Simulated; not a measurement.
# ZnS (F-43m): mode 4 T2 against volume, fitted and tested on a withheld row

The database entry behind the starting cell differs from later determinations by our own check (about 0.1 % short), so it need not match the best structure at ambient conditions.

System: ZnS (F-43m), 1 S and 1 Zn in the cell. From the study “ZnS (F-43m): zone-centre modes under pressure”.

Method: DFT LDA, scalar-relativistic, plane waves, PAW; PAW set soft_1. Settings shared by all rows: cutoff 420 eV. These are harmonic frequencies at zero temperature: anharmonic shifts, linewidths and thermal expansion are left out. The PAW files were made for PBE; the program adapts parts of them to the functional of the run, but their partial waves stay those of PBE, an approximation that was not tested in this session. Only the zone centre was solved, so an instability at another wavevector cannot show here.

Without the LO-TO term; each mode is tracked from rest by its pattern, and modes that stay within 0.3 cm⁻¹ of each other stand once; shape and atoms are relaxed in each cell where symmetry leaves them free.

The table, with one value held back:

```
volume (Å³/atom)  mode 4 T2 (cm⁻¹)
          16.718            346.33
          17.089            334.28
          17.461            322.72
          17.832                 ?
          18.204            300.97
          18.389            295.80
          18.575            290.72
          18.947            280.85
          19.318            271.34
           19.69            262.16
```

Q: Fit the rows given and predict the mode 4 T2 at volume = 17.832 Å³/atom.

**Law.** A mode obeys ln ω = const − γ ln V where its Grüneisen parameter γ is constant; over this range γ drifts, so a cubic in u = ln(V/18.389) is fitted. In symbols, ln ω = c0 + c1 u + c2 u² + c3 u³, with mode 4 T2 in cm⁻¹.

**Fit.** Least squares on 9 rows gives c0 = 5.6897, c1 = -1.7156, c2 = -0.69486 and c3 = -0.62228.

```
volume (Å³/atom)    ln ω  computed      fit  computed − fit
          16.718  5.8474    346.33  346.323           0.007
          17.089  5.8120    334.28  334.285          -0.005
          17.461  5.7768    322.72  322.712           0.008
          18.204  5.7070    300.97  300.960           0.010
          18.389  5.6897    295.80  295.805          -0.005
          18.575  5.6724    290.72  290.721          -0.001
          18.947  5.6378    280.85  280.838           0.012
          19.318  5.6034    271.34  271.343          -0.003
           19.69  5.5690    262.16  262.166          -0.006
```

At u = 0 the slope gives γ = −c1 = 1.72, and γ changes by −2 c2 = 1.39 per unit of ln V.

**Prediction.** At volume = 17.832 Å³/atom, the fit gives ln ω = 5.7418, so the law predicts 311.634 cm⁻¹. The computed value is 311.63 cm⁻¹, within one unit of its last digit of the prediction. The row lies between fitted rows, so this is an interpolation.

Measured cost of this study's runs, whether or not they are used above (LDA, ZnS, 2 atoms, cutoff 420 eV), all on 4 threads of Intel Xeon at 2.80GHz (Skylake/Cascade Lake), shared host:

| run | k-mesh | runs | wall time |
| --- | --- | --- | --- |
| cell relaxation | 10×10×10 | 1 | 4.4 s |
| cell relaxation | 12×12×12 | 1 | 3.6 s |
| DFPT phonons and Raman tensors | 12×12×12 | 1 | 72 s |
| SCF | 12×12×12 | 9 | 0.91 to 1 s each |
| DFPT phonons | 12×12×12 | 9 | 23 to 25 s each |

[Logs are printed without paths, hosts, clocks, repeated set-up lines and the standing remarks that a program may print on its own settings, such as how far it seeks lower states.]

[Hosts, paths, dates, database ids (printed as entryN), source tags and the programs' standing remarks are cut or masked in the printed files.]
